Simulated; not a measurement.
## ZnO (P6_3mc): Hf_Zn, q = +1

How does the lattice of ZnO (P6_3mc) respond to Hf_Zn at charge +1, and which states lie at the filling edge? The model is a cell of 72 host atoms with 1 Zn taken out and 1 Hf put in.

Calculated with an electronic-structure code; plane-wave PAW DFT, r2SCAN; relaxation and single points of a defect supercell at fixed charge in a uniform background.

**1. The starting structure**

The cell holds 72 atoms: 35 Zn, 36 O and 1 Hf. Its edges and angles: a = 9.705 Å, b = 9.705 Å, c = 10.424 Å, α = 90.0°, β = 90.0°, γ = 120.0°. It derives from ZnO (space group P6_3mc). Nearest the centre at fractional (0.444, 0.556, 0.500): Hf38 at 0.00 Å, O11 at 1.97 Å, O43 at 1.97 Å, O35 at 1.97 Å, O40 at 1.98 Å, Zn9 at 3.21 Å, Zn41 at 3.21 Å, Zn13 at 3.21 Å. The cell carries charge +1.

As a file:

```xyz
72
Lattice="9.7047 0.0000 0.0000 -4.8523 8.4045 0.0000 0.0000 0.0000 10.4244" Properties=species:S:1:pos:R:3 pbc="T T T"
Zn    1.6174    0.9338    2.6083
Zn    0.0000    1.8677    0.0022
O     1.6174    0.9338    4.5862
O     0.0000    1.8677    1.9801
Zn    1.6174    0.9338    7.8205
Zn    0.0000    1.8677    5.2144
O     1.6174    0.9338    9.7984
O     0.0000    1.8677    7.1923
Zn    0.0000    3.7353    2.6083
Zn   -1.6174    4.6692    0.0022
O     0.0000    3.7353    4.5862
O    -1.6174    4.6692    1.9801
Zn    0.0000    3.7353    7.8205
Zn   -1.6174    4.6692    5.2144
O     0.0000    3.7353    9.7984
O    -1.6174    4.6692    7.1923
Zn   -1.6174    6.5368    2.6083
Zn   -3.2349    7.4707    0.0022
O    -1.6174    6.5368    4.5862
O    -3.2349    7.4707    1.9801
Zn   -1.6174    6.5368    7.8205
Zn   -3.2349    7.4707    5.2144
O    -1.6174    6.5368    9.7984
O    -3.2349    7.4707    7.1923
Zn    4.8523    0.9338    2.6083
Zn    3.2349    1.8677    0.0022
O     4.8523    0.9338    4.5862
O     3.2349    1.8677    1.9801
Zn    4.8523    0.9338    7.8205
Zn    3.2349    1.8677    5.2144
O     4.8523    0.9338    9.7984
O     3.2349    1.8677    7.1923
Zn    3.2349    3.7353    2.6083
Zn    1.6174    4.6692    0.0022
O     3.2349    3.7353    4.5862
O     1.6174    4.6692    1.9801
Zn    3.2349    3.7353    7.8205
Hf    1.6174    4.6692    5.2144
O     3.2349    3.7353    9.7984
O     1.6174    4.6692    7.1923
Zn    1.6174    6.5368    2.6083
Zn    0.0000    7.4707    0.0022
O     1.6174    6.5368    4.5862
O     0.0000    7.4707    1.9801
Zn    1.6174    6.5368    7.8205
Zn    0.0000    7.4707    5.2144
O     1.6174    6.5368    9.7984
O     0.0000    7.4707    7.1923
Zn    8.0872    0.9338    2.6083
Zn    6.4698    1.8677    0.0022
O     8.0872    0.9338    4.5862
O     6.4698    1.8677    1.9801
Zn    8.0872    0.9338    7.8205
Zn    6.4698    1.8677    5.2144
O     8.0872    0.9338    9.7984
O     6.4698    1.8677    7.1923
Zn    6.4698    3.7353    2.6083
Zn    4.8523    4.6692    0.0022
O     6.4698    3.7353    4.5862
O     4.8523    4.6692    1.9801
Zn    6.4698    3.7353    7.8205
Zn    4.8523    4.6692    5.2144
O     6.4698    3.7353    9.7984
O     4.8523    4.6692    7.1923
Zn    4.8523    6.5368    2.6083
Zn    3.2349    7.4707    0.0022
O     4.8523    6.5368    4.5862
O     3.2349    7.4707    1.9801
Zn    4.8523    6.5368    7.8205
Zn    3.2349    7.4707    5.2144
O     4.8523    6.5368    9.7984
O     3.2349    7.4707    7.1923
```

Known beforehand: the electronic dielectric constant, (5.30, 5.30, 5.34), and the static one, (10.07, 10.07, 10.93), from a response run on this crystal (DFPT, PBEsol) at that run's own cell.

The cell's shortest repeat is 9.7 Å.

The total moment is held at 1 μB.

**2. Relaxing the atoms, r2SCAN**

Random displacements of about 0.05 Å break the site symmetry at the start, so that the relaxation can reach a distorted minimum if there is one. Forces are taken at one point at (¼, ¼, ¼). The cell holds 1 electron fewer than the neutral one, with a uniform background that keeps it neutral on the whole. The electron count is odd, so at least one spin is unpaired; this run locks the moment at 1 μB.

The input, qp1_M1.relax/input.yaml:

```yaml
crystal:
  lattice:
    - [3.23489549, 0.0, 0.0]
    - [-1.61744775, 2.80150168, 0.0]
    - [0.0, 0.0, 5.2122085]
  atoms:
    - { symbol: Zn, position: [0.66666667, 0.33333333, 0.50041752] }
    - { symbol: Zn, position: [0.33333333, 0.66666667, 0.00041752] }
    - { symbol: O, position: [0.66666667, 0.33333333, 0.87989248] }
    - { symbol: O, position: [0.33333333, 0.66666667, 0.37989248] }
  supercell: [3, 3, 2]
  defects: [{ substitution: { at: 37, symbol: Hf } }]
total_charge: 1
basis:
  ecutwfc: 500
  xc_grid: 2
hamiltonian:
  xc: r2scan
  pseudopotentials: { kind: paw, paw: { folder: soft_1 } }
kpoints:
  mp_grid: { grid: [1, 1, 1], shift: [0.25, 0.25, 0.25] }
magnetization:
  spin_polarized: true
  initial_magnetization: 1
  spin_locking: { lock_magnetization: hard }
scf:
  occupations: { method: fixed }
  max_iter: 60
output:
  forces: true
  charged_corrections: { epsilon: [5.3, 5.3, 5.34], static_epsilon: [10.07, 10.07, 10.93] }
relax:
  f_tol: 0.02
  max_steps: 80
  random_displacement: { amplitude: 0.05, seed: 8320 }
checkpoint:
  write: "../qp1_M1.relax.run"
  compress: false
  write_wavefunctions: true
  write_every: 100000
```

Started as:

```sh
> dft run input.yaml --threads 4 --pin off --max-ram 15073MiB --backend cpu --events-out ev --progress --plain --runs-dir out
```

Numbers of over 12 decimals in the logs are rounded to 6 here.

The log of the run:

```text
[... repeated set-up lines and file paths are left out, and long positions are rounded to six places ...]
Warning: This run holds its total moment fixed (magnetization.spin_locking.lock_magnetization: hard) and mixes its density by anderson or broyden (scf.mixing.algorithm, typed or taken by auto). [...]
Engine: dft, aarch64-unknown-linux-gnu
Pseudopotentials: kind: paw
Pseudopotential: Zn, paw, valence charge 12, recommended cutoff 500 eV (meta_gga), soft_1/Zn.paw
Pseudopotential: O, paw, valence charge 6, recommended cutoff 500 eV (meta_gga), soft_1/O.paw
Pseudopotential: Hf, paw, valence charge 26, recommended cutoff 500 eV (meta_gga), soft_1/Hf.paw
Functional definition: r2SCAN
  parameter k0 = 0.174
  parameter k1 = 0.065
  parameter a1 = 4.9479
  exchange = r2scan_x(k0 = k0, k1 = k1, a1 = a1)
  correlation = r2scan_c
Crystal: 72 atoms, lattice volume = 850.248 Å³
Basis set: ecut = 500 eV, 21561 PW (Γ), exchange–correlation on 144×144×160 points (8 copies of the dense FFT grid, shifted against one another)
Bands: 403, of which v1, the nominal top of the filled ones, is band 331 counted from 1 (330 counted from 0)
Symmetry: 1 space group operations
k-points: 1
Non-local potential: Zn, projectors of the file, l = 0: 2, l = 1: 2, l = 2: 3, l = 3: 1
Non-local potential: O, projectors of the file, l = 0: 2, l = 1: 2, l = 2: 1
Non-local potential: Hf, projectors of the file, l = 0: 3, l = 1: 2, l = 2: 2, l = 3: 3
PAW form: soft (Blöchl's): semilocal exchange-correlation on the pseudo side does not see the compensation charge
PAW frozen core: Zn, regenerated for the run's functional (the file was generated under x = pbe(κ = 0.804, μ = 0.219515), c = pbe(β = 0.066725))
PAW frozen core: O, regenerated for the run's functional (the file was generated under x = pbe(κ = 0.804, μ = 0.219515), c = pbe(β = 0.066725))
PAW frozen core: Hf, regenerated for the run's functional (the file was generated under x = pbe(κ = 0.804, μ = 0.219515), c = pbe(β = 0.066725))
PAW one-centre angular grid: Zn, 590 points (default); XC on 160 Gauss nodes
PAW one-centre angular grid: O, 302 points (default); XC on 160 Gauss nodes
PAW one-centre angular grid: Hf, 974 points (default); XC on 224 Gauss nodes
Initial density: superposition of atomic densities (chi_scale 0.1, normalization cell, long waves kept (reshape's long-wave potential 0.40 eV rms))
Starting moments: Σ|m| = 1 μB on 72 of 72 sites
Initial wavefunctions: pseudopotential atomic-orbital guess
Functional: x = r2scan, c = r2scan; τ floored in thin density (d = 2e-4 eV/Å³)
SCF iter   1: F=—  HF=-152660.717228 eV  |F-HF|=—  |Δ(HF+E_count)|=         —  Δρ=6.58e-2 (↑6.57e-2 ↓6.58e-2)  dr2=1.02e2  dr2_τ=7.09e-1  dr2_m=2.60e-1  M=1.000 μB ∫|m|=1.093 μB  β_m=1.20  ethr=3.10e-3  ⟨swp⟩=4.0  Hψ=2910  notcnv=0  defer=134
preconditioner: auto → Resta (q_TF=auto, 2.616 Å⁻¹)  ε∞=5.9  [insulator: Δε(μ)=0.069 eV  Ē_g=14.755 eV  n_scr=242 (ndim 8)  ℏωp=32.5 eV  f_vac=0.000  ε∞_Penn≈5.9]
spin=Collinear: Resta preconditioning applied to the charge; magnetization (m = ρ↑ − ρ↓) channel mixes plain (no charge-response kernel on spin).
SCF iter   2: F=—  HF=-152639.759562 eV  |F-HF|=—  |Δ(HF+E_count)|=    2.10e1  Δρ=3.50e-2 (↑3.50e-2 ↓3.50e-2)  dr2=3.24e1  dr2_τ=1.43e-1  dr2_m=9.32e-3  M=1.000 μB ∫|m|=1.148 μB  β_m=1.20  ethr=3.10e-3  ⟨swp⟩=3.0  Hψ=1566  notcnv=0  defer=141  κ⁻¹=1.0e0(r=1)
SCF iter   3: F=—  HF=-152635.137096 eV  |F-HF|=—  |Δ(HF+E_count)|=    4.62e0  Δρ=1.32e-2 (↑1.32e-2 ↓1.06e-2)  dr2=3.57e0  dr2_τ=7.61e-2  dr2_m=2.68e-1  M=1.000 μB ∫|m|=1.109 μB  β_m=1.20  ethr=3.10e-3  ⟨swp⟩=2.5  Hψ=1555  notcnv=0  defer=137  κ⁻¹=5.7e-2(r=2)
SCF iter   4: F=—  HF=-152635.225759 eV  |F-HF|=—  |Δ(HF+E_count)|=   8.87e-2  Δρ=7.72e-3 (↑7.18e-3 ↓7.72e-3)  dr2=1.70e0  dr2_τ=1.46e-2  dr2_m=1.59e-2  M=1.000 μB ∫|m|=1.066 μB  β_m=1.20  ethr=5.41e-4  ⟨swp⟩=3.0  Hψ=1449  notcnv=0  defer=140  κ⁻¹=1.9e-2(r=3)
SCF iter   5: F=—  HF=-152635.339170 eV  |F-HF|=—  |Δ(HF+E_count)|=   1.13e-1  Δρ=4.35e-3 (↑4.35e-3 ↓4.11e-3)  dr2=4.57e-1  dr2_τ=5.18e-3  dr2_m=4.84e-3  M=1.000 μB ∫|m|=1.067 μB  β_m=1.20  ethr=2.57e-4  ⟨swp⟩=2.5  Hψ=1338  notcnv=0  defer=141  κ⁻¹=6.2e-3(r=4)
SCF iter   6: F=—  HF=-152635.602153 eV  |F-HF|=—  |Δ(HF+E_count)|=   2.63e-1  Δρ=2.82e-3 (↑2.82e-3 ↓2.78e-3)  dr2=1.36e-1  dr2_τ=1.75e-3  dr2_m=3.36e-4  M=1.000 μB ∫|m|=1.059 μB  β_m=1.20  ethr=6.92e-5  ⟨swp⟩=3.0  Hψ=1340  notcnv=0  defer=141  κ⁻¹=7.1e-4(r=5)
SCF iter   7: F=—  HF=-152635.660929 eV  |F-HF|=—  |Δ(HF+E_count)|=   5.88e-2  Δρ=1.23e-3 (↑1.23e-3 ↓1.23e-3)  dr2=2.87e-2  dr2_τ=3.11e-4  dr2_m=9.32e-5  M=1.000 μB ∫|m|=1.060 μB  β_m=1.20  ethr=2.06e-5  ⟨swp⟩=2.0  Hψ=1553  notcnv=0  defer=141  κ⁻¹=2.1e-4(r=6)
SCF iter   8: F=—  HF=-152635.651973 eV  |F-HF|=—  |Δ(HF+E_count)|=   8.96e-3  Δρ=6.17e-4 (↑6.17e-4 ↓4.50e-4)  dr2=1.05e-2  dr2_τ=1.04e-4  dr2_m=2.78e-4  M=1.000 μB ∫|m|=1.065 μB  β_m=1.20  ethr=4.34e-6  ⟨swp⟩=2.0  Hψ=1337  notcnv=0  defer=141  κ⁻¹=2.5e-5(r=7)
SCF iter   9: F=—  HF=-152635.654117 eV  |F-HF|=—  |Δ(HF+E_count)|=   2.14e-3  Δρ=2.67e-4 (↑2.67e-4 ↓2.37e-4)  dr2=1.49e-3  dr2_τ=2.01e-5  dr2_m=3.99e-5  M=1.000 μB ∫|m|=1.062 μB  β_m=1.20  ethr=1.59e-6  ⟨swp⟩=2.0  Hψ=1337  notcnv=0  defer=141  κ⁻¹=1.0e-5(r=8)
SCF iter  10: F=—  HF=-152635.655240 eV  |F-HF|=—  |Δ(HF+E_count)|=   1.12e-3  Δρ=1.82e-4 (↑1.82e-4 ↓1.76e-4)  dr2=4.73e-4  dr2_τ=5.13e-6  dr2_m=4.73e-6  M=1.000 μB ∫|m|=1.060 μB  β_m=1.20  ethr=2.25e-7  ⟨swp⟩=2.0  Hψ=1304  notcnv=0  defer=140  κ⁻¹=4.4e-6(r=8)
SCF iter  11: F=—  HF=-152635.655363 eV  |F-HF|=—  |Δ(HF+E_count)|=   1.23e-4  Δρ=1.08e-4 (↑1.08e-4 ↓9.91e-5)  dr2=1.57e-4  dr2_τ=2.09e-6  dr2_m=1.89e-6  M=1.000 μB ∫|m|=1.060 μB  β_m=1.20  ethr=7.16e-8  ⟨swp⟩=2.0  Hψ=839  notcnv=0  defer=141  κ⁻¹=1.8e-5(r=8)
SCF iter  12: F=—  HF=-152635.655635 eV  |F-HF|=—  |Δ(HF+E_count)|=   2.72e-4  Δρ=4.16e-5 (↑4.02e-5 ↓4.16e-5)  dr2=3.05e-5  dr2_τ=4.50e-7  dr2_m=2.32e-7  M=1.000 μB ∫|m|=1.060 μB  β_m=1.20  ethr=2.37e-8  ⟨swp⟩=2.0  Hψ=1298  notcnv=0  defer=141  κ⁻¹=7.0e-6(r=8)
SCF iter  13: F=—  HF=-152635.655658 eV  |F-HF|=—  |Δ(HF+E_count)|=   2.37e-5  Δρ=1.53e-5 (↑1.42e-5 ↓1.53e-5)  dr2=5.83e-6  dr2_τ=8.16e-8  dr2_m=8.37e-8  M=1.000 μB ∫|m|=1.060 μB  β_m=1.20  ethr=1.51e-9  ⟨swp⟩=4.0  Hψ=2720  notcnv=0  κ⁻¹=1.3e-5(r=8)
SCF iter  14: F=-152635.655656 eV  HF=-152635.655654 eV  |F-HF|=1.20e-6  |Δ(HF+E_count)|=   3.99e-6  Δρ=8.82e-6 (↑8.79e-6 ↓8.82e-6)  dr2=1.43e-6  dr2_τ=1.56e-8  dr2_m=2.46e-9  M=1.000 μB ∫|m|=1.060 μB  ethr=8.81e-10  ⟨swp⟩=3.0  Hψ=1858  notcnv=0
SCF 1 converged in 14 iterations: F = -152635.655656 eV  dr2 = 1.43e-6
[...]
SCF iter   5: F=—  HF=-152637.943012 eV  |F-HF|=—  |Δ(HF+E_count)|=   7.10e-4  Δρ=1.68e-5 (↑1.59e-5 ↓1.68e-5)  dr2=8.82e-6  dr2_τ=6.29e-8  dr2_m=2.70e-8  M=1.000 μB ∫|m|=1.044 μB  β_m=1.20  ethr=3.45e-9  ⟨swp⟩=2.0  Hψ=1327  notcnv=0  defer=136  κ⁻¹=8.5e-4(r=4)
SCF iter   6: F=—  HF=-152637.943013 eV  |F-HF|=—  |Δ(HF+E_count)|=   1.86e-6  Δρ=7.61e-6 (↑7.42e-6 ↓7.61e-6)  dr2=2.79e-6  dr2_τ=1.44e-8  dr2_m=1.11e-8  M=1.000 μB ∫|m|=1.044 μB  β_m=1.20  ethr=1.33e-9  ⟨swp⟩=2.0  Hψ=1330  notcnv=0  defer=136  κ⁻¹=2.1e-4(r=5)
SCF iter   7: F=—  HF=-152637.943013 eV  |F-HF|=—  |Δ(HF+E_count)|=   5.16e-8  Δρ=3.99e-6 (↑3.99e-6 ↓3.94e-6)  dr2=6.21e-7  dr2_τ=3.59e-9  dr2_m=4.41e-9  M=1.000 μB ∫|m|=1.044 μB  β_m=1.20  ethr=4.22e-10  ⟨swp⟩=2.0  Hψ=1330  notcnv=0  defer=136  κ⁻¹=5.3e-5(r=6)
SCF iter   8: F=—  HF=-152637.943013 eV  |F-HF|=—  |Δ(HF+E_count)|=   8.03e-9  Δρ=3.01e-6 (↑3.01e-6 ↓3.01e-6)  dr2=2.64e-7  dr2_τ=1.61e-9  dr2_m=1.01e-9  M=1.000 μB ∫|m|=1.044 μB  β_m=1.20  ethr=9.40e-11  ⟨swp⟩=2.5  Hψ=1295  notcnv=0  defer=136  κ⁻¹=1.8e-5(r=7)
SCF iter   9: F=—  HF=-152637.943013 eV  |F-HF|=—  |Δ(HF+E_count)|=   3.69e-8  Δρ=8.54e-7 (↑7.12e-7 ↓8.54e-7)  dr2=1.60e-8  dr2_τ=1.33e-10  dr2_m=8.37e-10  M=1.000 μB ∫|m|=1.044 μB  β_m=1.20  ethr=1.51e-11  ⟨swp⟩=2.0  Hψ=2805  notcnv=0  κ⁻¹=3.5e-6(r=8)
SCF iter  10: F=-152637.943013 eV  HF=-152637.943013 eV  |F-HF|=1.83e-9  |Δ(HF+E_count)|=   8.70e-9  Δρ=5.06e-7 (↑5.06e-7 ↓4.92e-7)  dr2=6.11e-9  dr2_τ=6.35e-11  dr2_m=6.15e-11  M=1.000 μB ∫|m|=1.044 μB  ethr=2.42e-12  ⟨swp⟩=3.0  Hψ=1855  notcnv=0
SCF 5 converged in 10 iterations: F = -152637.943013 eV  dr2 = 6.11e-9
relax step   5: F+E_penalty+E_count = -152637.94301343 eV  Δ(F+E_penalty+E_count) = -2.044e-3 eV  max|allowed force component| = 1.809e-2 eV/Å  Δτ_max = 0.0058 Å  (10 SCF iters, accepted)
NSCF: frozen V_eff on 1 k-points
the band table was solved once a step of the walk had ended and its energy, with any forces and stress, was formed, with the checks that follow a solve (3084 applications of the Hamiltonian). They found nothing against the state; [...]
iter 1 solved again at ethr=1.00e-12 eV; its pass at ethr=3.10e-3 eV (dr2=6.15e-9 eV) is discarded
SCF iter   1: F=—  HF=-152637.943013 eV  |F-HF|=—  |Δ(HF+E_count)|=         —  Δρ=5.06e-7 (↑5.06e-7 ↓4.92e-7)  dr2=6.11e-9  dr2_τ=6.33e-11  dr2_m=6.14e-11  M=1.000 μB ∫|m|=1.044 μB  β_m=1.20  ethr=1.00e-12  ⟨swp⟩=2.0  Hψ=2899  notcnv=0
SCF iter   2: F=-152637.943013 eV  HF=-152637.943013 eV  |F-HF|=1.78e-9  |Δ(HF+E_count)|=  9.60e-10  Δρ=3.93e-7 (↑3.93e-7 ↓3.92e-7)  dr2=4.08e-9  dr2_τ=3.89e-11  dr2_m=5.12e-12  M=1.000 μB ∫|m|=1.044 μB  ethr=1.00e-12  ⟨swp⟩=3.0  Hψ=1481  notcnv=0
SCF 6 converged in 2 iterations: F = -152637.943013 eV  dr2 = 4.08e-9
NSCF: frozen V_eff on 1 k-points
the band table was solved once a step of the walk had ended and its energy, with any forces and stress, was formed, with the checks that follow a solve (2268 applications of the Hamiltonian). They found nothing against the state; [...]
SCF converged after 2 iterations
Stability not checked: this state was not tested for a lower state beside it, because the mixer in use, unlike msr1, does not test its closes by its own steps (another_mixer; see scf.mixing.algorithm and scf.lower_state_search)
Magnetization: 1.0000 μB (331.0000 up, 330.0000 down)
Absolute magnetization: 1.0585 μB (∫|ρ↑−ρ↓|, with the PAW one-centre terms)
Spin contamination: 0.0002 ħ² per cell (⟨S²⟩ above its minimum at these occupations)
Per-site moments (μB) at R_I (Å): [(0.00162013, 0.806570), (0.00165233, 0.808806), (0.011921, 0.805405), [... 69 left out ...]
Free energy (F): -152637.943013 eV
Harris-Foulkes:  -152637.943013 eV  (|F-HF|=1.78e-9)
Internal energy: -152637.943013 eV  (E = F + TS)
E sigma→0 (E₀):  -152637.943013 eV
Fermi energy:    9.801535 (↑ 9.801535, ↓ 7.093545) eV
--- Per-component energies (eV) ---
  E_band       = 731.027403
  E_kinetic    = 11599.634662
  E_local      = -85639.340123  (includes V_loc(G=0)·N_el)
  E_nonlocal   = 31029.733381
  E_hartree    = 33099.709193
  E_xc         = -5223.327068
  E_vxc        = -5709.972847  (∫ρ·V_xc dr)
  E_paw        = -80803.391808  (= ΣΔE_a)
  E_vpaw       = -17082.607872  (= ΣTr[D̂ρ^β])
  E_aug_tail   = 0.011738  (compensation charges beyond the density's cutoff)
  E_vtau       = 334.148529  (kinetic-family band-sum trace: ∫τ·v_τ [+ j·A + Jᵃ·Aᵃ] dr)
  E_ewald      = -56693.753073
  E_core_change = -7.219917  (= ΣΔE_core)
  E_smearing   = -0.000000  (= −TS)
  E_closure    = -0.000000  (closes the sum)
  E_deformation_potential = 14.523716  (in the stress; not in F)
  Σ components = -152637.943013   (vs F -152637.943013, Δ=0.00e0)
--- Forces (eV/Å), atoms counted from 1 ---
  atom   1  Zn     0.00049236     0.00120797     0.00431899
  atom   2  Zn     0.00169506    -0.00406140    -0.00119949
  [... 6 atoms left out ...]
  atom   9  Zn    -0.00316514    -0.00271785    -0.00962119
  [... 1 atom left out ...]
  atom  11  O      0.00855852     0.00195196     0.01113665
  [... 1 atom left out ...]
  atom  13  Zn     0.00091152     0.00173005    -0.00708376
  [... 19 atoms left out ...]
  atom  33  Zn     0.00358655    -0.00163126     0.00182414
  [... 1 atom left out ...]
  atom  35  O     -0.00790937     0.00570713     0.00441796
  [... 2 atoms left out ...]
  atom  38  Hf    -0.00491891     0.00613027    -0.00796725
  [... 1 atom left out ...]
  atom  40  O      0.00169856    -0.00243133    -0.01451520
  atom  41  Zn    -0.00057582     0.00477171     0.00141410
  [... 1 atom left out ...]
  atom  43  O      0.00146465    -0.01505791     0.00490408
  [... 1 atom left out ...]
  atom  45  Zn    -0.00000385    -0.00032035    -0.00724258
  [... 27 atoms left out ...]
  max |Σ_I F_I| component: 1.20e-2 eV/Å
--- Charged-cell corrections in eV (Makov–Payne, q = +1.000 e, ε = [10.070, 10.070, 10.930]) ---
  F (periodic)     = -152637.943013  (uncorrected; the corrections below are reported, never added to it)
  E_corr1          = +0.209311  (monopole, q²α_M/2ε̄L, of the cell on which ε is isotropic)
  F Makov-Payne    = -152637.733702  (F + E_corr1; no measured alignment; for a localised charge, not one spread in a band: unchecked)
  no potential alignment in this run, which stands beside a crystal: run the host's input off dft write-host-input, and read the two finished runs by dft place-levels (neither reads a slab, a wire or a sheet, whose cell leaves a vacuum)
--- Band table (eV) ---
  k-point 0 ↑: bands = ["-55.8383", "-24.1102", "-24.1061", "-24.0863", [... 395 left out ...] "17.6412", "17.7503", "17.8765", "18.0405"]
  k-point 0 ↓: bands = ["-55.8366", "-24.1067", "-24.1026", "-24.0828", [... 395 left out ...] "17.6741", "17.7838", "17.9092", "18.0733"]
--- Relaxed structure (5 steps of the walk, 5 accepted, 0 SCFs on fresh bases) ---
  F+E_penalty+E_count = -152637.94301343 eV   max|allowed force component| = 1.809e-2 eV/Å
  atoms:
    - { symbol: Zn, position: [0.221928, 0.109658, 0.249492] }
    - { symbol: Zn, position: [0.110362, 0.219750, 0.000146] }
    [... 6 atoms left out ...]
    - { symbol: Zn, position: [0.215437, 0.440811, 0.241017] }
    [... 1 atom left out ...]
    - { symbol: O, position: [0.221524, 0.444020, 0.440365] }
    [... 1 atom left out ...]
    - { symbol: Zn, position: [0.214547, 0.440365, 0.758308] }
    [... 19 atoms left out ...]
    - { symbol: Zn, position: [0.559696, 0.440735, 0.240716] }
    [... 1 atom left out ...]
    - { symbol: O, position: [0.556923, 0.443748, 0.440689] }
    [... 2 atoms left out ...]
    - { symbol: Hf, position: [0.444767, 0.555112, 0.496435] }
    [... 1 atom left out ...]
    - { symbol: O, position: [0.444862, 0.555324, 0.685546] }
    - { symbol: Zn, position: [0.559547, 0.784674, 0.240682] }
    [... 1 atom left out ...]
    - { symbol: O, position: [0.556287, 0.778423, 0.440372] }
    [... 1 atom left out ...]
    - { symbol: Zn, position: [0.559974, 0.785656, 0.758409] }
    [... 27 atoms left out ...]
```

Wall time 6.2 min (4 threads of Arm Neoverse V2, shared host); peak memory 5.2 GiB.

Relaxation path:

```tsv
step	energy less that of the first step (eV)	largest force component (eV/Å)
1	0.0000	2.2089
2	-1.3464	1.3263
3	-2.2476	0.4736
4	-2.2853	0.0567
5	-2.2874	0.0181
```

The atoms that moved most (Å, from the sites as typed, ahead of the random displacement, the mean shift of all atoms taken out):

```tsv
atom	dx	dy	dz	length
O36	0.000	-0.002	0.127	0.127
Zn33	0.054	-0.031	-0.103	0.121
Zn41	0.001	0.058	-0.104	0.119
Zn9	-0.052	-0.030	-0.100	0.117
Zn37	0.061	-0.036	0.084	0.110
Zn45	0.001	0.067	0.081	0.105
Zn13	-0.059	-0.034	0.080	0.105
Zn6	-0.025	-0.085	0.020	0.091
```

The largest force component ends at 0.0181 eV/Å, within the tolerance of 0.02 eV/Å. The energy fell by 2.29 eV, counted from the randomly displaced start.

Neighbours of Hf38 at the end:

```tsv
atom	distance (Å)
O11	1.965
O43	1.966
O35	1.966
O40	1.971
O36	3.064
Zn9	3.287
Zn33	3.289
Zn41	3.291
Zn30	3.316
Zn46	3.318
Zn14	3.319
Zn62	3.320
Zn6	3.320
Zn70	3.323
Zn13	3.346
Zn45	3.348
```

(Continued in part 2 of 2.)

[Logs are printed without paths, hosts, clocks, repeated set-up lines and the standing remarks that a program may print on its own settings, such as how far it seeks lower states.]

[Hosts, paths, dates, database ids (printed as entryN), source tags and the programs' standing remarks are cut or masked in the printed files.]

[A defect's name tells the site on which it was built; relaxed atoms can leave that site.]

[For some hosts the program warned that the k-mesh of the response run may be too coarse for force constants and the static dielectric constant; such warnings are not shown here.]
